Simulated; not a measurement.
# Bands by layer and vacuum level of trilayer ZrBrN, part 2 of 4

Aim: the bands that angle-resolved photoemission would see on trilayer ZrBrN, and the vacuum level.

DFT, LDA, plane-wave PAW, default files, scalar-relativistic.

So far, gap on the k-mesh (eV): step 2 (the crystal that the slab is cut from) 1.52.

**3. Relaxation**

System of this step: ZrBrN. The cell holds 18 atoms: 6 Br, 6 Zr and 6 N. Its edges and angles: a = 3.581 Å, b = 4.116 Å, c = 38.493 Å, α = 90.0°, β = 90.0°, γ = 90.0°. It derives from ZrBrN. How the cell was made: sheets cut from a layered crystal; 3 sheets. Regions: L1, 1 atom (1 Br); L2, 1 atom (1 Zr); L3, 1 atom (1 N); mid, 4 atoms (2 Zr and 2 N); rest, 11 atoms (3 N, 3 Zr and 5 Br). Vacuum lies along c.

Levels and vacuum steps follow bond lengths, so the atoms are relaxed first. A dispersion term is on, which sets the spacing of the sheets. Its parameters are those fitted for PBE, a rough choice beside LDA, which binds strongly by itself.

The input, input.yaml:

```yaml
crystal:
  lattice:
    - [3.581, 0.0, 0.0]
    - [0.0, 4.116, 0.0]
    - [0.0, 0.0, 38.4927]
  atoms:
    - { symbol: Br, position: [0.5, 0.5, 0.805157861] }
    - { symbol: Zr, position: [0.0, 0.5, 0.747516932] }
    - { symbol: "N", position: [0.0, 0.0, 0.73395436] }
    - { symbol: "N", position: [0.5, 0.5, 0.71813136] }
    - { symbol: Zr, position: [0.5, 0.0, 0.704568788] }
    - { symbol: Br, position: [0.0, 0.0, 0.646927859] }
    - { symbol: Br, position: [0.5, 0.5, 0.579115001] }
    - { symbol: Zr, position: [0.0, 0.5, 0.521474072] }
    - { symbol: "N", position: [0.0, 0.0, 0.5079115] }
    - { symbol: "N", position: [0.5, 0.5, 0.4920885] }
    - { symbol: Zr, position: [0.5, 0.0, 0.478525928] }
    - { symbol: Br, position: [0.0, 0.0, 0.420884999] }
    - { symbol: Br, position: [0.5, 0.5, 0.353072141] }
    - { symbol: Zr, position: [0.0, 0.5, 0.295431212] }
    - { symbol: "N", position: [0.0, 0.0, 0.28186864] }
    - { symbol: "N", position: [0.5, 0.5, 0.26604564] }
    - { symbol: Zr, position: [0.5, 0.0, 0.252483068] }
    - { symbol: Br, position: [0.0, 0.0, 0.194842139] }
kpoints:
  mp_grid: { grid: [6, 6, 1] }
scf:
  occupations: { method: fermi_dirac, width: 0.02 }
  n_extra_bands: 14
hamiltonian:
  xc: lda
  pseudopotentials: { kind: paw }
  dispersion: d3bj
output:
  forces: true
  write_potential: true
  volumetric_format: []
relax:
  f_tol: 0.03
  max_steps: 45
```

On the command line:

```bash
$ dft run input.yaml --threads 4 --pin off --max-ram 14336MiB --backend cpu --events-out ev --progress --plain --runs-dir out
```

Numbers of over 12 decimals in the logs are rounded to 6 here.

The log of the run:

```text
Warning: the engine holds no damping parameters fitted to this dispersion correction and functional, so the run takes those fitted to pbe (hamiltonian.dispersion, under Limitations)
[...]
Crystal: 18 atoms, lattice volume = 567.359 Å³
Basis set: ecut = 420 eV, 10939 PW (Γ)
Bands: 86, of which v1, the nominal top of the filled ones, is band 72 counted from 1 (71 counted from 0)
Symmetry: 8 space group operations
[...]
k-points: 16 of 36
[...]
SCF iter   1: F=—  HF=-42905.827338 eV  |F-HF|=—  |Δ(HF+E_count)|=         —  Δρ=6.80e-3  dr2=2.88e-1  ethr=1.77e-3  ⟨swp⟩=8.6  Hψ=6416  notcnv=0
[...]
SCF iter   6: F=-42905.771167 eV  HF=-42905.771177 eV  |F-HF|=1.01e-5  |Δ(HF+E_count)|=   9.01e-6  Δρ=4.66e-5  dr2=1.53e-5  ethr=1.56e-8  ⟨swp⟩=13.1  Hψ=14937  notcnv=0
SCF 1 converged in 6 iterations: F = -42905.771167 eV  dr2 = 1.53e-5
[...]
relax step   1: F+E_penalty+E_count = -42905.77116673 eV  Δ(F+E_penalty+E_count) = +0.000e0 eV  max|allowed force component| = 1.595e0 eV/Å  Δτ_max = 0.0000 Å  (6 SCF iters, dr2 threshold 2.25e-5 eV, accepted)
[...]
iter 1 solved again at ethr=8.93e-4 eV; its pass at ethr=3.10e-3 eV (dr2=1.29e0 eV) is discarded
[...]
SCF iter   7: F=-42906.300903 eV  HF=-42906.300906 eV  |F-HF|=2.43e-6  |Δ(HF+E_count)|=   6.73e-6  Δρ=2.76e-5  dr2=6.35e-6  ethr=3.35e-8  ⟨swp⟩=11.1  Hψ=12812  notcnv=0
SCF 2 converged in 7 iterations: F = -42906.300903 eV  dr2 = 6.35e-6
[...]
relax step   2: F+E_penalty+E_count = -42906.30090341 eV  Δ(F+E_penalty+E_count) = -5.297e-1 eV  max|allowed force component| = 1.213e0 eV/Å  Δτ_max = 0.1947 Å  (7 SCF iters, dr2 threshold 1.00e-4 eV, accepted)
[...]
SCF iter   7: F=-42906.538213 eV  HF=-42906.538226 eV  |F-HF|=1.30e-5  |Δ(HF+E_count)|=   8.14e-7  Δρ=5.62e-5  dr2=2.13e-5  ethr=5.03e-8  ⟨swp⟩=13.0  Hψ=14266  notcnv=0
SCF 3 converged in 7 iterations: F = -42906.538213 eV  dr2 = 2.13e-5
relax step   3: F+E_penalty+E_count = -42906.53821257 eV  Δ(F+E_penalty+E_count) = -2.373e-1 eV  max|allowed force component| = 1.367e-1 eV/Å  Δτ_max = 0.1925 Å  (7 SCF iters, dr2 threshold 9.20e-5 eV, accepted)
[...]
relax step   4: F+E_penalty+E_count = -42906.59994309 eV  Δ(F+E_penalty+E_count) = -6.173e-2 eV  max|allowed force component| = 7.338e-2 eV/Å  Δτ_max = 0.1682 Å  (9 SCF iters, dr2 threshold 1.17e-6 eV, accepted)
[...]
relax step   5: F+E_penalty+E_count = -42906.65469438 eV  Δ(F+E_penalty+E_count) = -5.475e-2 eV  max|allowed force component| = 5.324e-2 eV/Å  Δτ_max = 0.1949 Å  (9 SCF iters, accepted)
[...]
SCF iter   9: F=-42906.676314 eV  HF=-42906.676314 eV  |F-HF|=6.72e-9  |Δ(HF+E_count)|=   7.34e-8  Δρ=2.91e-6  dr2=9.31e-8  ethr=6.94e-11  ⟨swp⟩=9.2  Hψ=11662  notcnv=0
SCF 6 converged in 9 iterations: F = -42906.676314 eV  dr2 = 9.31e-8
[...]
relax step   6: F+E_penalty+E_count = -42906.67631424 eV  Δ(F+E_penalty+E_count) = -2.162e-2 eV  max|allowed force component| = 2.401e-2 eV/Å  Δτ_max = 0.1902 Å  (9 SCF iters, accepted)
NSCF: frozen V_eff on 16 k-points
the band table was solved once a step of the walk had ended and its energy, with any forces and stress, was formed, with the checks that follow a solve (7508 applications of the Hamiltonian). They found nothing against the state; the energy, forces and stress were not computed again (output.eigenvalues in the input reference)
WARN: The output density's exchange-correlation potential varies sharply where the density is thin. Do not read a vacuum level from v_tot or v_xc, or from such a field of the output density. On a cell that repeats whose density bears no net charge and no dipole along the vacuum's axis use v_es (v_loc + v_h of the components); under efield.dipole_correction with no amplitude use v_es + v_field, which holds any externa [...]
SCF converged after 9 iterations
Free energy (F): -42906.676314 eV
[...]
Internal energy: -42906.676314 eV  (E = F + TS)
E sigma→0 (E₀):  -42906.676314 eV
Fermi energy:    2.884458 eV
[...]
--- Forces (eV/Å), atoms counted from 1 ---
  atom   1  Br     0.00000000     0.00000000    -0.00262727
  atom   2  Zr     0.00000000     0.00000000    -0.00113258
  atom   3  N      0.00000000     0.00000000    -0.01259362
  atom   4  N      0.00000000     0.00000000    -0.00203464
  atom   5  Zr     0.00000000     0.00000000    -0.00039407
  atom   6  Br     0.00000000     0.00000000     0.01913455
  atom   7  Br     0.00000000     0.00000000    -0.02401227
  atom   8  Zr     0.00000000     0.00000000     0.00053045
  atom   9  N      0.00000000     0.00000000    -0.00441906
  atom  10  N      0.00000000     0.00000000     0.00441906
  atom  11  Zr     0.00000000     0.00000000    -0.00053045
  atom  12  Br     0.00000000     0.00000000     0.02401227
  atom  13  Br     0.00000000     0.00000000    -0.01913455
  atom  14  Zr     0.00000000     0.00000000     0.00039407
  atom  15  N      0.00000000     0.00000000     0.00203464
  atom  16  N      0.00000000     0.00000000     0.01259362
  atom  17  Zr     0.00000000     0.00000000     0.00113258
  atom  18  Br     0.00000000     0.00000000     0.00262727
  max |Σ_I F_I| component: 2.17e-18 eV/Å
--- Band table (eV; the first three rows and the last of 16) ---
  k-point 0: bands = [... 68 lower, 1.6625, 2.0290, 2.0653, 2.0980, 3.6839, 3.6918, 3.6918, 5.3301, ... 10 higher]
  k-point 1: bands = [... 68 lower, 1.4240, 1.6662, 1.6736, 1.6768, 4.3524, 4.3660, 4.3727, 5.1808, ... 10 higher]
  k-point 2: bands = [... 68 lower, 1.0775, 1.1360, 1.1651, 1.2329, 5.0492, 5.1124, 5.1597, 5.1717, ... 10 higher]
  k-point 15: bands = [... 68 lower, 0.5174, 0.5174, 0.6009, 0.6009, 5.1636, 5.1636, 5.2177, 5.2177, ... 10 higher]
--- Relaxed structure (6 steps of the walk, 6 accepted, 0 SCFs on fresh bases) ---
  F+E_penalty+E_count = -42906.67631424 eV   max|allowed force component| = 2.401e-2 eV/Å
  atoms:
    - { symbol: Br, position: [0.500000, 0.500000, 0.782748] }
    - { symbol: Zr, position: [0, 0.500000, 0.729721] }
    - { symbol: N, position: [0, 0, 0.715299] }
    - { symbol: N, position: [0.500000, 0.500000, 0.700104] }
    - { symbol: Zr, position: [0.500000, 0, 0.685680] }
    - { symbol: Br, position: [0, 0, 0.632808] }
    - { symbol: Br, position: [0.500000, 0.500000, 0.574865] }
    - { symbol: Zr, position: [0, 0.500000, 0.521993] }
    - { symbol: N, position: [0, 0, 0.507631] }
    - { symbol: N, position: [0.500000, 0.500000, 0.492369] }
    - { symbol: Zr, position: [0.500000, 0, 0.478007] }
    - { symbol: Br, position: [0, 0, 0.425135] }
    - { symbol: Br, position: [0.500000, 0.500000, 0.367192] }
    - { symbol: Zr, position: [0, 0.500000, 0.314320] }
    - { symbol: N, position: [0, 0, 0.299896] }
    - { symbol: N, position: [0.500000, 0.500000, 0.284701] }
    - { symbol: Zr, position: [0.500000, 0, 0.270279] }
    - { symbol: Br, position: [0, 0, 0.217252] }
```

It took 1.9 min on 4 threads of Arm Neoverse V1, shared host; peak memory 1.7 GiB.

Step by step:

| step | energy less that of the first step (eV) | largest force component (eV/Å) |
| --- | --- | --- |
| 1 | 0.0000 | 1.5952 |
| 2 | -0.5297 | 1.2133 |
| 3 | -0.7670 | 0.1367 |
| 4 | -0.8288 | 0.0734 |
| 5 | -0.8835 | 0.0532 |
| 6 | -0.9051 | 0.0240 |

Forces are held to the 8 operations that the run works with; a distortion that breaks them can't arise in this run.

The atoms that moved most (Å):

| atom | dx | dy | dz | length |
| --- | --- | --- | --- | --- |
| Br18 | 0.000 | 0.000 | 0.863 | 0.863 |
| Br1 | 0.000 | 0.000 | -0.863 | 0.863 |
| Zr14 | 0.000 | 0.000 | 0.727 | 0.727 |
| Zr5 | 0.000 | 0.000 | -0.727 | 0.727 |
| N16 | 0.000 | 0.000 | 0.718 | 0.718 |
| N3 | 0.000 | 0.000 | -0.718 | 0.718 |
| N4 | 0.000 | 0.000 | -0.694 | 0.694 |
| N15 | 0.000 | 0.000 | 0.694 | 0.694 |

Final coordinates:

```cif
data_structure
_symmetry_space_group_name_H-M 'P 1'
_symmetry_Int_Tables_number 1
_cell_length_a 3.5810
_cell_length_b 4.1160
_cell_length_c 38.4927
_cell_angle_alpha 90.000
_cell_angle_beta 90.000
_cell_angle_gamma 90.000
_cell_volume 567.36
loop_
_atom_site_label
_atom_site_type_symbol
_atom_site_fract_x
_atom_site_fract_y
_atom_site_fract_z
_atom_site_occupancy
Br1 Br 0.50000 0.50000 0.78275 1
Zr2 Zr 0.00000 0.50000 0.72972 1
N3 N 0.00000 0.00000 0.71530 1
N4 N 0.50000 0.50000 0.70010 1
Zr5 Zr 0.50000 0.00000 0.68568 1
Br6 Br 0.00000 0.00000 0.63281 1
Br7 Br 0.50000 0.50000 0.57487 1
Zr8 Zr 0.00000 0.50000 0.52199 1
N9 N 0.00000 0.00000 0.50763 1
N10 N 0.50000 0.50000 0.49237 1
Zr11 Zr 0.50000 0.00000 0.47801 1
Br12 Br 0.00000 0.00000 0.42513 1
Br13 Br 0.50000 0.50000 0.36719 1
Zr14 Zr 0.00000 0.50000 0.31432 1
N15 N 0.00000 0.00000 0.29990 1
N16 N 0.50000 0.50000 0.28470 1
Zr17 Zr 0.50000 0.00000 0.27028 1
Br18 Br 0.00000 0.00000 0.21725 1
```

A gap read on the k-mesh alone can miss the band edges.

This step gave:

```
free energy                                                         : -42906.6763 eV
Fermi energy                                                        : 2.884 eV
gap on the k-mesh                                                   : 1.586 eV
ionisation potential, upper face                                    : 6.545 eV
upper vacuum level less the lowest empty level (Kohn–Sham affinity) : 4.960 eV
ionisation potential, lower face                                    : 6.545 eV
```

Moves this large partly reflect the lattice, which isn't this functional's own: the parent crystal stands at -3.0 GPa.

**4. Bands by layer**

This is the main run. States are solved along the surface zone's path and weighed by where they lie along the normal, since photoemission sees the top layers.

The input, input.yaml:

```yaml
crystal:
  lattice:
    - [3.581, 0.0, 0.0]
    - [0.0, 4.116, 0.0]
    - [0.0, 0.0, 38.4927]
  atoms:
    - { symbol: Br, position: [0.5, 0.5, 0.7827483784] }
    - { symbol: Zr, position: [0.0, 0.5, 0.7297208566] }
    - { symbol: "N", position: [0.0, 0.0, 0.7152989748] }
    - { symbol: "N", position: [0.5, 0.5, 0.7001035776] }
    - { symbol: Zr, position: [0.5, 0.0, 0.6856795156] }
    - { symbol: Br, position: [0.0, 0.0, 0.6328079757] }
    - { symbol: Br, position: [0.5, 0.5, 0.5748653468] }
    - { symbol: Zr, position: [0.0, 0.5, 0.5219926973] }
    - { symbol: "N", position: [0.0, 0.0, 0.5076310555] }
    - { symbol: "N", position: [0.5, 0.5, 0.4923689445] }
    - { symbol: Zr, position: [0.5, 0.0, 0.4780073027] }
    - { symbol: Br, position: [0.0, 0.0, 0.4251346532] }
    - { symbol: Br, position: [0.5, 0.5, 0.3671920243] }
    - { symbol: Zr, position: [0.0, 0.5, 0.3143204844] }
    - { symbol: "N", position: [0.0, 0.0, 0.2998964224] }
    - { symbol: "N", position: [0.5, 0.5, 0.2847010252] }
    - { symbol: Zr, position: [0.5, 0.0, 0.2702791434] }
    - { symbol: Br, position: [0.0, 0.0, 0.2172516216] }
kpoints:
  mp_grid: { grid: [8, 6, 1] }
scf:
  occupations: { method: fermi_dirac, width: 0.02 }
  n_extra_bands: 20
hamiltonian:
  xc: lda
  pseudopotentials: { kind: paw }
output:
  forces: true
  write_potential: true
  volumetric_format: []
  dos:
    projected:
      site_lists:
        layer_1: [0]
        layer_2: [1]
        layer_3: [2]
        middle: [7, 8, 9, 10]
        other_layers: [3, 4, 5, 6, 11, 12, 13, 14, 15, 16, 17]
    de: 0.05
    e_range: [-30, 12]
    method: { smearing: { sigma: 0.12, scheme: gaussian } }
  eigenstates:
    kpoints:
      - [0.5, 0.0, 0.0]
      - [0.45, 0.0, 0.0]
      - [0.4, 0.0, 0.0]
      - [0.35, 0.0, 0.0]
      - [0.3, 0.0, 0.0]
      - [0.25, 0.0, 0.0]
      # [... 28 more points ...]
      - [0.5, 0.125, 0.0]
      - [0.5, 0.0625, 0.0]
    e_range: [-8.0, 6.0]
    unfold:
      supercell_matrix: [[1, 0, 0], [0, 1, 0], [0, 0, 1]]
      layers:
        axis: 3
        edges: [0.113335, 0.27749, 0.43976, 0.56024, 0.722509, 0.886663]
```

The log of the run:

```text
[...]
Crystal: 18 atoms, lattice volume = 567.359 Å³
Basis set: ecut = 420 eV, 10939 PW (Γ)
Bands: 92, of which v1, the nominal top of the filled ones, is band 72 counted from 1 (71 counted from 0)
Symmetry: 8 space group operations
[...]
k-points: 20 of 48
[...]
SCF iter   1: F=—  HF=-42901.808889 eV  |F-HF|=—  |Δ(HF+E_count)|=         —  Δρ=7.18e-3  dr2=3.21e-1  ethr=1.77e-3  ⟨swp⟩=8.7  Hψ=8794  notcnv=0  defer=22
[...]
SCF iter   9: F=-42901.746110 eV  HF=-42901.746110 eV  |F-HF|=3.18e-8  |Δ(HF+E_count)|=   3.92e-8  Δρ=2.13e-6  dr2=4.33e-8  ethr=6.94e-11  ⟨swp⟩=21.2  Hψ=16694  notcnv=0
SCF 1 converged in 9 iterations: F = -42901.746110 eV  dr2 = 4.33e-8
[...]
SCF converged after 9 iterations
Free energy (F): -42901.746110 eV
[...]
Internal energy: -42901.746110 eV  (E = F + TS)
E sigma→0 (E₀):  -42901.746110 eV
Fermi energy:    2.884127 eV
[...]
--- Forces (eV/Å), atoms counted from 1 ---
  atom   1  Br     0.00000000     0.00000000     0.12071092
  atom   2  Zr     0.00000000     0.00000000     0.06460491
  atom   3  N      0.00000000     0.00000000    -0.00992495
  atom   4  N      0.00000000     0.00000000     0.00892862
  atom   5  Zr     0.00000000     0.00000000     0.02201551
  atom   6  Br     0.00000000     0.00000000     0.00101597
  atom   7  Br     0.00000000     0.00000000    -0.00175762
  atom   8  Zr     0.00000000     0.00000000     0.00004946
  atom   9  N      0.00000000     0.00000000    -0.01037836
  atom  10  N      0.00000000     0.00000000     0.01037836
  atom  11  Zr     0.00000000     0.00000000    -0.00004946
  atom  12  Br     0.00000000     0.00000000     0.00175762
  atom  13  Br     0.00000000     0.00000000    -0.00101597
  atom  14  Zr     0.00000000     0.00000000    -0.02201551
  atom  15  N      0.00000000     0.00000000    -0.00892862
  atom  16  N      0.00000000     0.00000000     0.00992495
  atom  17  Zr     0.00000000     0.00000000    -0.06460491
  atom  18  Br     0.00000000     0.00000000    -0.12071092
  max |Σ_I F_I| component: 2.78e-17 eV/Å
--- Band table (eV; the first three rows and the last of 20) ---
  k-point 0: bands = [... 68 lower, 1.6617, 2.0282, 2.0644, 2.0972, 3.6841, 3.6919, 3.6919, 5.3301, ... 16 higher]
  k-point 1: bands = [... 68 lower, 1.4233, 1.6655, 1.6728, 1.6760, 4.3525, 4.3661, 4.3728, 5.1808, ... 16 higher]
  k-point 2: bands = [... 68 lower, 1.0767, 1.1352, 1.1643, 1.2323, 5.0491, 5.1123, 5.1598, 5.1717, ... 16 higher]
  k-point 19: bands = [... 68 lower, 0.5170, 0.5170, 0.6003, 0.6003, 5.1636, 5.1636, 5.2177, 5.2177, ... 16 higher]
```

Wall time 70 s (4 threads); peak memory 2.1 GiB; 4.6 min of CPU time.

Numbers from this step:

```yaml
free_energy: -42901.7461 eV
gap_on_the_k_mesh: 1.587 eV
ionisation_potential_upper_face: 6.547 eV
ionisation_potential_lower_face: 6.547 eV
```

A(k,E), total over k along the path and E. Zero: valence-band maximum.

Values in eV⁻¹, 12 rows by 16 columns, each cell a mean:
```
 5.7  6.7  7.2  6.5  6.6  5.8  5.5  5.9  6.0  5.6  4.8  4.1  4.1  5.5  4.0  4.6
11.0  9.8  7.0  6.5  6.4  7.4  7.8  6.6  6.2  6.5  6.1  6.5  7.7  6.7 11.4 12.1
 0.8  1.0  2.7  1.9  1.1  2.7  3.8  4.7  4.9  4.8  5.2  4.8  3.8  4.8  1.9  0.7
 0.2  0.2  0.3  1.6  2.9  1.6  0.3  0.3  0.3  0.3  0.3  0.3  0.3  0.3  0.3  0.2
 0.3  0.3  0.3  0.4  1.0  0.6  0.3  0.3  0.2  0.2  0.2  0.2  0.2  0.3  0.3  0.3
 2.5  3.4  3.9  5.1  5.7  5.8  3.8  2.2  1.8  1.1  0.6  0.5  0.5  3.1  5.3  2.8
 9.6  9.3  9.5 10.0  9.3  9.1  9.2  9.3  9.7  8.5  9.5 10.5 10.6  8.4  6.5  9.2
 9.5  7.7  8.6  7.9  7.5  7.8  7.3  5.3  5.1  8.3  8.7  9.3 11.2  9.4  8.2  9.0
 9.3 12.1 10.3  8.1  8.1  8.1 10.2 13.7 14.2 11.1 10.0  8.4  6.4  7.8  9.5  9.5
 3.9  2.3  2.5  3.5  3.4  3.5  4.1  4.3  4.1  5.6  5.8  5.6  5.5  5.8  5.2  4.2
 0.2  0.2  0.2  0.3  0.3  0.4  0.4  0.3  0.3  0.3  0.4  0.7  0.9  0.5  0.3  0.2
 0.1  0.1  0.1  0.1  0.1  0.1  0.1  0.1  0.1  0.1  0.1  0.1  0.1  0.1  0.1  0.1
```
Columns: k along the path (Å⁻¹) from 0 to 3.28; rows upwards: E (eV) from -6.91 to 5.01.

A(k,E), top over k along the path and E. Zero: valence-band maximum.

Values in eV⁻¹, 12 rows by 16 columns, each cell a mean:
```
0.66 0.79 0.89 0.95 1.03 0.81 0.69 0.70 0.72 0.68 0.58 0.51 0.50 0.68 0.51 0.54
1.31 1.15 0.83 0.80 0.80 0.92 0.96 0.80 0.76 0.77 0.69 0.72 0.85 0.76 1.32 1.41
0.09 0.11 0.28 0.20 0.14 0.31 0.42 0.57 0.59 0.56 0.60 0.54 0.40 0.51 0.20 0.09
0.03 0.03 0.03 0.17 0.31 0.17 0.04 0.03 0.03 0.03 0.03 0.03 0.03 0.03 0.03 0.03
0.03 0.03 0.03 0.04 0.08 0.05 0.04 0.03 0.03 0.03 0.03 0.03 0.03 0.03 0.03 0.03
0.38 0.39 0.35 0.41 0.56 0.59 0.43 0.30 0.19 0.09 0.07 0.06 0.06 0.27 0.43 0.37
1.01 1.12 1.28 1.77 1.61 1.48 1.17 1.30 1.44 1.35 1.27 1.29 1.27 1.08 0.91 0.99
1.10 0.76 1.18 0.77 0.74 0.87 1.23 0.95 0.88 1.09 1.24 1.33 1.48 1.31 1.13 1.13
1.29 1.65 1.05 0.71 0.68 0.70 0.87 1.23 1.35 1.22 1.16 1.02 0.87 0.96 1.11 1.21
0.24 0.10 0.18 0.37 0.37 0.36 0.37 0.37 0.30 0.38 0.41 0.42 0.42 0.47 0.46 0.31
0.02 0.02 0.02 0.03 0.04 0.04 0.04 0.03 0.03 0.03 0.03 0.06 0.07 0.04 0.03 0.02
0.01 0.01 0.01 0.01 0.01 0.01 0.01 0.01 0.01 0.01 0.01 0.01 0.01 0.01 0.01 0.01
```
Columns: k along the path (Å⁻¹) from 0 to 3.28; rows upwards: E (eV) from -6.91 to 5.01.

A(k,E), middle over k along the path and E. Zero: valence-band maximum.

Values in eV⁻¹, 12 rows by 16 columns, each cell a mean:
```
1.73 2.00 2.16 1.81 1.73 1.71 1.66 1.78 1.86 1.71 1.43 1.21 1.17 1.66 1.19 1.38
3.39 3.00 2.06 1.86 1.80 2.06 2.25 1.93 1.78 1.88 1.77 1.96 2.31 2.04 3.51 3.72
0.23 0.32 0.85 0.58 0.30 0.84 1.20 1.41 1.46 1.42 1.55 1.46 1.17 1.49 0.62 0.23
0.06 0.06 0.07 0.52 0.93 0.50 0.08 0.07 0.07 0.07 0.08 0.08 0.07 0.08 0.07 0.06
0.06 0.06 0.07 0.11 0.27 0.14 0.06 0.05 0.05 0.05 0.05 0.05 0.05 0.07 0.08 0.07
0.47 0.65 0.81 1.22 1.21 1.26 0.69 0.35 0.32 0.25 0.13 0.11 0.12 0.91 1.59 0.64
1.92 1.80 1.75 1.31 1.10 1.11 1.45 1.25 1.25 1.23 1.78 2.22 2.31 1.54 0.82 1.77
2.17 1.90 1.55 1.49 1.49 1.53 1.30 0.98 0.90 1.51 1.75 1.96 2.34 1.85 1.63 1.96
2.29 2.67 2.65 2.35 2.38 2.33 2.72 3.70 3.90 2.85 2.02 1.41 0.93 1.56 2.41 2.45
0.61 0.45 0.66 0.97 0.96 1.03 1.19 1.17 1.09 1.60 1.71 1.60 1.50 1.49 0.98 0.65
0.05 0.04 0.05 0.07 0.09 0.11 0.11 0.08 0.07 0.08 0.11 0.20 0.27 0.12 0.06 0.05
0.02 0.02 0.02 0.02 0.03 0.03 0.03 0.03 0.03 0.03 0.03 0.03 0.04 0.03 0.02 0.02
```
Columns: k along the path (Å⁻¹) from 0 to 3.28; rows upwards: E (eV) from -6.91 to 5.01.

(Part 2 of 4 ends here.)

[Logs are printed without paths, hosts, clocks, repeated set-up lines and the standing remarks that a program may print on its own settings, such as how far it seeks lower states.]

[Hosts, paths, dates, database ids (printed as entryN), source tags and the programs' standing remarks are cut or masked in the printed files.]

[Maps of the electrostatic potential energy from the program leave out the sawtooth potential of an applied field or a dipole correction, so their vacuum need not be flat; work functions include it.]
